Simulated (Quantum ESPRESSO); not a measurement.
# Grüneisen parameters and expansion of CaO (Fm-3m), part 2 of 8

Which modes of CaO drive its thermal expansion?

Measurements to reproduce:
- heat capacity C_P per formula unit 42.2 J/mol/K and bulk modulus 113 GPa near room temperature (given in “High-Throughput Prediction of Finite-Temperature Properties using the Quasi-Harmonic Approximation”, 2016, arXiv:1603.06924)

Quantum ESPRESSO 7.5; DFT LDA, scalar-relativistic, plane waves, GBRV ultrasoft pseudopotentials.

So far. Step 2 (Probe on a coarse mesh): The start is under -7.3 GPa at this level and looks like an insulator or semiconductor on this mesh.

## 3. Relaxation

The vibrations must be taken about the equilibrium of this functional, not about the starting cell, so the structure is relaxed.

relax.in

```
&control
   calculation = 'vc-relax'
   prefix = 'x'
   outdir = './tmp'
   pseudo_dir = './pseudo'
   tprnfor = .true.
   tstress = .true.
   forc_conv_thr = 2.0d-05
   etot_conv_thr = 1.0d-07
   nstep = 40
/
&system
   ibrav = 0
   nat = 2
   ntyp = 2
   ecutwfc = 45.0
   ecutrho = 270.0
   occupations = 'fixed'
   nbnd = 10
/
&electrons
   conv_thr = 1.0d-11
   mixing_beta = 0.7
   electron_maxstep = 100
/
&ions
/
&cell
   press_conv_thr = 0.1
/
ATOMIC_SPECIES
 Ca     40.0780  Ca.upf
 O      15.9990  O.upf
CELL_PARAMETERS angstrom
     0.000000000    2.406500000    2.406500000
     2.406500000    0.000000000    2.406500000
     2.406500000    2.406500000    0.000000000
ATOMIC_POSITIONS crystal
 Ca     0.000000000   0.000000000   0.000000000
 O      0.500000000   0.500000000   0.500000000
K_POINTS automatic
 8 8 8 0 0 0
```

Launch:

```console
OMP_NUM_THREADS=1 mpirun -n 8 pw.x -nk 8 -in relax.in > relax.out
```

Output:

```text
[banner, memory and clock lines left out]
Program PWSCF v.7.5

     Message from routine setup:
     using ibrav=0 with symmetry is DISCOURAGED, use correct ibrav instead

     G-vector sticks info

     bravais-lattice index     =            0
     lattice parameter (alat)  =       6.4313  a.u.
     unit-cell volume          =     188.0980 (a.u.)^3
     number of atoms/cell      =            2
     number of atomic types    =            2
     number of electrons       =        16.00
     number of Kohn-Sham states=           10
     kinetic-energy cutoff     =      45.0000  Ry
     charge density cutoff     =     270.0000  Ry
     scf convergence threshold =      1.0E-11
     mixing beta               =       0.7000
     number of iterations used =            8  plain     mixing
     energy convergence thresh.=      1.0E-07
     force convergence thresh. =      2.0E-05
     press convergence thresh. =      1.0E-01
     Exchange-correlation= SLA  PZ   NOGX NOGC
                           (   1   1   0   0   0   0   0)
     nstep                     =           40

     celldm(1)=   6.431314  celldm(2)=   0.000000  celldm(3)=   0.000000
     celldm(4)=   0.000000  celldm(5)=   0.000000  celldm(6)=   0.000000

     crystal axes: (cart. coord. in units of alat)
               a(1) = (   0.000000   0.707107   0.707107 )
               a(2) = (   0.707107   0.000000   0.707107 )
               a(3) = (   0.707107   0.707107   0.000000 )

     reciprocal axes: (cart. coord. in units 2 pi/alat)
               b(1) = ( -0.707107  0.707107  0.707107 )
               b(2) = (  0.707107 -0.707107  0.707107 )
               b(3) = (  0.707107  0.707107 -0.707107 )

     PseudoPot. # 1 for Ca read from file:
     ./pseudo/Ca.upf
     Pseudo is Ultrasoft + core correction, Zval = 10.0
     Using radial grid of  845 points,  6 beta functions with:
                l(1) =   0
                l(2) =   0
                l(3) =   1
                l(4) =   1
                l(5) =   2
                l(6) =   2
     Q(r) pseudized with  8 coefficients,  rinner =    1.500   1.500   1.500
                                                       1.500   1.500

     PseudoPot. # 2 for O  read from file:
     ./pseudo/O.upf
     Pseudo is Ultrasoft + core correction, Zval =  6.0
     Using radial grid of  737 points,  5 beta functions with:
                l(1) =   0
                l(2) =   0
                l(3) =   1
                l(4) =   1
                l(5) =   2
     Q(r) pseudized with  8 coefficients,  rinner =    0.900   0.900   0.900
                                                       0.900   0.900

     atomic species   valence    mass     pseudopotential
     Ca               10.00    40.07800     Ca( 1.00)
     O                 6.00    15.99900     O ( 1.00)

     48 Sym. Ops., with inversion, found

   Cartesian axes

     site n.     atom                  positions (alat units)
         1        Ca     tau(   1) = (   0.0000000   0.0000000   0.0000000  )
         2        O      tau(   2) = (   0.7071068   0.7071068   0.7071068  )

     number of k points=    29
                       cart. coord. in units 2pi/alat
        k(    1) = (   0.0000000   0.0000000   0.0000000), wk =   0.0039062
        k(    2) = (   0.0883883   0.0883883  -0.0883883), wk =   0.0312500
        k(    3) = (   0.1767767   0.1767767  -0.1767767), wk =   0.0312500
        k(    4) = (   0.2651650   0.2651650  -0.2651650), wk =   0.0312500
        k(    5) = (  -0.3535534  -0.3535534   0.3535534), wk =   0.0156250
        k(    6) = (   0.1767767   0.0000000   0.0000000), wk =   0.0234375
        k(    7) = (   0.2651650   0.0883883  -0.0883883), wk =   0.0937500
        k(    8) = (   0.3535534   0.1767767  -0.1767767), wk =   0.0937500
        k(    9) = (  -0.2651650  -0.4419417   0.4419417), wk =   0.0937500
        k(   10) = (  -0.1767767  -0.3535534   0.3535534), wk =   0.0937500
        k(   11) = (  -0.0883883  -0.2651650   0.2651650), wk =   0.0937500
        k(   12) = (   0.0000000  -0.1767767   0.1767767), wk =   0.0468750
        k(   13) = (   0.3535534   0.0000000   0.0000000), wk =   0.0234375
        k(   14) = (   0.4419417   0.0883883  -0.0883883), wk =   0.0937500
        k(   15) = (  -0.1767767  -0.5303301   0.5303301), wk =   0.0937500
        k(   16) = (  -0.0883883  -0.4419417   0.4419417), wk =   0.0937500
[...]
Dense  grid:    14163 G-vectors     FFT dimensions: (  36,  36,  36)

     Smooth grid:     7727 G-vectors     FFT dimensions: (  27,  27,  27)

     Check: negative core charge=   -0.000003

     Initial potential from superposition of free atoms

     starting charge      15.9953, renormalised to      16.0000
     Starting wfcs are   14 randomized atomic wfcs

     per-process dynamical memory:    21.5 Mb

     Self-consistent Calculation

     iteration #  1     ecut=    45.00 Ry     beta= 0.70
     Davidson diagonalization with overlap
     ethr =  1.00E-02,  avg # of iterations =  1.9

     total energy              =    -107.26584138 Ry
     estimated scf accuracy    <       0.46988209 Ry

     iteration #  2     ecut=    45.00 Ry     beta= 0.70
     Davidson diagonalization with overlap
     ethr =  2.94E-03,  avg # of iterations =  3.9

     total energy              =    -107.22594185 Ry
     estimated scf accuracy    <       1.49670133 Ry

     iteration #  3     ecut=    45.00 Ry     beta= 0.70
     Davidson diagonalization with overlap
     ethr =  2.94E-03,  avg # of iterations =  3.1

     total energy              =    -107.50822218 Ry
     estimated scf accuracy    <       0.00796952 Ry

     iteration #  4     ecut=    45.00 Ry     beta= 0.70
     Davidson diagonalization with overlap
     ethr =  4.98E-05,  avg # of iterations =  3.1

     total energy              =    -107.50900537 Ry
     estimated scf accuracy    <       0.00264137 Ry

     iteration #  5     ecut=    45.00 Ry     beta= 0.70
     Davidson diagonalization with overlap
     ethr =  1.65E-05,  avg # of iterations =  2.1

     total energy              =    -107.50947835 Ry
     estimated scf accuracy    <       0.00000840 Ry

     iteration #  6     ecut=    45.00 Ry     beta= 0.70
     Davidson diagonalization with overlap
     ethr =  5.25E-08,  avg # of iterations =  4.7

     total energy              =    -107.50948878 Ry
     estimated scf accuracy    <       0.00000259 Ry

     iteration #  7     ecut=    45.00 Ry     beta= 0.70
     Davidson diagonalization with overlap
     ethr =  1.62E-08,  avg # of iterations =  2.0

     total energy              =    -107.50948878 Ry
[...]
l(1) =   0
                l(2) =   0
                l(3) =   1
                l(4) =   1
                l(5) =   2
     Q(r) pseudized with  8 coefficients,  rinner =    0.900   0.900   0.900
[...]
atomic species   valence    mass     pseudopotential
     Ca               10.00    40.07800     Ca( 1.00)
     O                 6.00    15.99900     O ( 1.00)

     48 Sym. Ops., with inversion, found

   Cartesian axes

     site n.     atom                  positions (alat units)
         1        Ca     tau(   1) = (   0.0000000  -0.0000000  -0.0000000  )
         2        O      tau(   2) = (   0.6918362   0.6918362   0.6918362  )

     number of k points=    29
                       cart. coord. in units 2pi/alat
[...]
k(   22) = (   0.3613572   0.1806786  -0.0000000), wk =   0.0937500
        k(   23) = (  -0.2710179  -0.4516965   0.6323751), wk =   0.1875000
        k(   24) = (  -0.1806786  -0.3613572   0.5420358), wk =   0.0937500
        k(   25) = (  -0.1806786  -0.5420358   0.7227144), wk =   0.0937500
        k(   26) = (  -0.0903393  -0.4516965   0.6323751), wk =   0.1875000
        k(   27) = (   0.0000000  -0.3613572   0.5420358), wk =   0.0937500
        k(   28) = (  -0.7227144   0.1806786  -0.0000000), wk =   0.0468750
        k(   29) = (  -0.7227144   0.3613572  -0.0000000), wk =   0.0234375

     Dense  grid:    13323 G-vectors     FFT dimensions: (  36,  36,  36)

     Smooth grid:     7239 G-vectors     FFT dimensions: (  27,  27,  27)

     Check: negative core charge=   -0.000003

     Initial potential from superposition of free atoms

     starting charge      15.9953, renormalised to      16.0000
     Starting wfcs are   14 randomized atomic wfcs

     per-process dynamical memory:    27.3 Mb

     Self-consistent Calculation

[...]
total energy              =    -107.51250225 Ry
[...]
iteration #  8     ecut=    45.00 Ry     beta= 0.70
     Davidson diagonalization with overlap
     ethr =  1.68E-09,  avg # of iterations =  2.7

     total energy              =    -107.51250234 Ry
     estimated scf accuracy    <       0.00000013 Ry

     iteration #  9     ecut=    45.00 Ry     beta= 0.70
     Davidson diagonalization with overlap
     ethr =  8.16E-10,  avg # of iterations =  1.6

     total energy              =    -107.51250234 Ry
     estimated scf accuracy    <       0.00000002 Ry

     iteration # 10     ecut=    45.00 Ry     beta= 0.70
     Davidson diagonalization with overlap
     ethr =  1.34E-10,  avg # of iterations =  1.9

     total energy              =    -107.51250234 Ry
     estimated scf accuracy    <          6.8E-09 Ry

     iteration # 11     ecut=    45.00 Ry     beta= 0.70
     Davidson diagonalization with overlap
     ethr =  4.24E-11,  avg # of iterations =  2.4

     total energy              =    -107.51250234 Ry
     estimated scf accuracy    <          1.1E-11 Ry

     iteration # 12     ecut=    45.00 Ry     beta= 0.70
     Davidson diagonalization with overlap
     ethr =  1.00E-13,  avg # of iterations =  4.3

     total energy              =    -107.51250234 Ry
     estimated scf accuracy    <          9.0E-12 Ry

     iteration # 13     ecut=    45.00 Ry     beta= 0.70
     Davidson diagonalization with overlap
     ethr =  1.00E-13,  avg # of iterations =  2.0

     total energy              =    -107.51250234 Ry
     estimated scf accuracy    <          3.1E-12 Ry

     iteration # 14     ecut=    45.00 Ry     beta= 0.70
     Davidson diagonalization with overlap
     ethr =  1.00E-13,  avg # of iterations =  1.1

     total energy              =    -107.51250234 Ry
     estimated scf accuracy    <          4.7E-13 Ry

     iteration # 15     ecut=    45.00 Ry     beta= 0.70
     Davidson diagonalization with overlap
     ethr =  1.00E-13,  avg # of iterations =  1.0

     End of self-consistent calculation

          k = 0.0000 0.0000 0.0000 (   893 PWs)   bands (ev):

[...]
k = 0.0903 0.0903-0.0903 (   914 PWs)   bands (ev):

[...]
k = 0.1807 0.1807-0.1807 (   902 PWs)   bands (ev):

[...]
k = 0.2710 0.2710-0.2710 (   905 PWs)   bands (ev):

[...]
k = 0.1807 0.0000 0.0000 (   901 PWs)   bands (ev):

[...]
k = 0.2710 0.0903-0.0903 (   900 PWs)   bands (ev):

[...]
k = 0.3614 0.1807-0.1807 (   892 PWs)   bands (ev):

[...]
k =-0.0903-0.2710 0.2710 (   897 PWs)   bands (ev):

[...]
k = 0.0000-0.1807 0.1807 (   915 PWs)   bands (ev):

[...]
k = 0.3614 0.0000 0.0000 (   902 PWs)   bands (ev):

[...]
k = 0.4517 0.0903-0.0903 (   895 PWs)   bands (ev):

[...]
k =-0.1807-0.5420 0.5420 (   898 PWs)   bands (ev):

[...]
k =-0.0903-0.4517 0.4517 (   895 PWs)   bands (ev):

[...]
k = 0.0000-0.3614 0.3614 (   889 PWs)   bands (ev):

[...]
k = 0.5420-0.0000 0.0000 (   894 PWs)   bands (ev):

[...]
k =-0.0903-0.6324 0.6324 (   902 PWs)   bands (ev):

[...]
k = 0.0000-0.5420 0.5420 (   902 PWs)   bands (ev):

[...]
k =-0.7227 0.0000 0.0000 (   934 PWs)   bands (ev):

[...]
k = 0.3614 0.1807-0.0000 (   893 PWs)   bands (ev):

   -28.7032 -10.6553  -9.9618  -9.8343  -6.2888   6.1239   7.2153   7.5365
    13.4265  15.5527

          k =-0.2710-0.4517 0.6324 (   893 PWs)   bands (ev):

   -28.6623 -10.8483 -10.0457  -9.8824  -6.1213   5.9406   6.9016   7.1850
    13.9915  15.8460

          k =-0.1807-0.3614 0.5420 (   890 PWs)   bands (ev):

   -28.6452 -10.9259 -10.0648  -9.9157  -6.0581   5.8858   6.8766   6.9210
    14.9756  15.0433

          k =-0.1807-0.5420 0.7227 (   896 PWs)   bands (ev):

   -28.6468 -10.6421 -10.0762 -10.0154  -6.4868   6.3884   7.2084   7.4260
    12.7159  16.2659

          k =-0.0903-0.4517 0.6324 (   904 PWs)   bands (ev):

   -28.6297 -10.6067 -10.2387 -10.0489  -6.3933   6.5079   6.9263   7.1586
    13.5970  15.6421

          k = 0.0000-0.3614 0.5420 (   895 PWs)   bands (ev):

   -28.6362 -10.6997 -10.2411  -9.9728  -6.2404   6.2164   6.9476   7.0419
    14.6200  14.8733

          k =-0.7227 0.1807-0.0000 (   904 PWs)   bands (ev):

   -28.6238 -10.4685 -10.2029 -10.1233  -6.6947   6.8377   7.1713   7.4090
    12.4554  16.6606

          k =-0.7227 0.3614-0.0000 (   892 PWs)   bands (ev):

   -28.6230 -10.3375 -10.2979 -10.2979  -6.4321   6.6706   7.0103   7.0103
    14.4709  14.4709

     highest occupied, lowest unoccupied level (ev):     8.0790   11.5315

!    total energy              =    -107.51250234 Ry
     estimated scf accuracy    <          6.9E-14 Ry

     The total energy is the sum of the following terms:
     one-electron contribution =     -23.56046421 Ry
     hartree contribution      =      19.97593592 Ry
     xc contribution           =     -19.16301349 Ry
     ewald contribution        =     -84.76496056 Ry

     convergence has been achieved in  15 iterations

     Forces acting on atoms (cartesian axes, Ry/au):

     atom    1 type  1   force =     0.00000000    0.00000000    0.00000000
     atom    2 type  2   force =     0.00000000   -0.00000000   -0.00000000

     Total force =     0.000000     Total SCF correction =     0.000000

     Computing stress (Cartesian axis) and pressure

          total   stress  (Ry/bohr**3)                   (kbar)     P=        0.49
   0.00000336  -0.00000000  -0.00000000            0.49       -0.00       -0.00
   0.00000000   0.00000336  -0.00000000            0.00        0.49       -0.00
  -0.00000000  -0.00000000   0.00000336           -0.00       -0.00        0.49

     XML data file, charge density, pseudopotentials, collected wavefunctions
```

Run time: 6.2 s. Hardware: 8 MPI ranks of Arm Neoverse V2, shared host; 49 s of CPU time.

Relaxation path:

```tsv
step	energy less that of the first step (eV)	largest force (eV/Å)	volume (Å³)
1	0.0000	0.0000	27.87
2	-0.0343	0.0000	26.85
3	-0.0422	0.0000	26.02
4	-0.0424	0.0000	26.11
5	-0.0424	0.0000	26.11
6	-0.0410	0.0000	26.11
```

```tsv
conventional cell, symmetrised	before	after	change
a (Å)	4.813	4.709	-2.2 %
b (Å)	4.813	4.709	-2.2 %
c (Å)	4.813	4.709	-2.2 %
volume (Å³/atom)	13.94	13.05	-6.3 %
```

Final coordinates:

```cif
data_structure
_symmetry_space_group_name_H-M 'P 1'
_symmetry_Int_Tables_number 1
_cell_length_a 3.3298
_cell_length_b 3.3298
_cell_length_c 3.3298
_cell_angle_alpha 60.000
_cell_angle_beta 60.000
_cell_angle_gamma 60.000
_cell_volume 26.11
loop_
_atom_site_label
_atom_site_type_symbol
_atom_site_fract_x
_atom_site_fract_y
_atom_site_fract_z
_atom_site_occupancy
Ca1 Ca 0.00000 0.00000 0.00000 1
O2 O 0.50000 0.50000 0.50000 1
```

Numbers from this step:

```
volume per atom   : 13.05 Å³
pressure          : 0.04900 GPa
gap on the k-mesh : 3.452 eV
```

After the last step pw.x solved the final cell once more on a basis chosen for it, which moves the energy without moving the atoms.

(Continued in part 3 of 8.)

[Logs are printed without paths, hosts, clocks, repeated set-up lines and the standing remarks that a program may print on its own settings, such as how far it seeks lower states.]

[Hosts, paths, dates, database ids (printed as entryN), source tags and the programs' standing remarks are cut or masked in the printed files.]

[A step with changed settings may run another functional than the one named; its input shows which.]

[Of the runs on displaced cells, only some may be shown.]
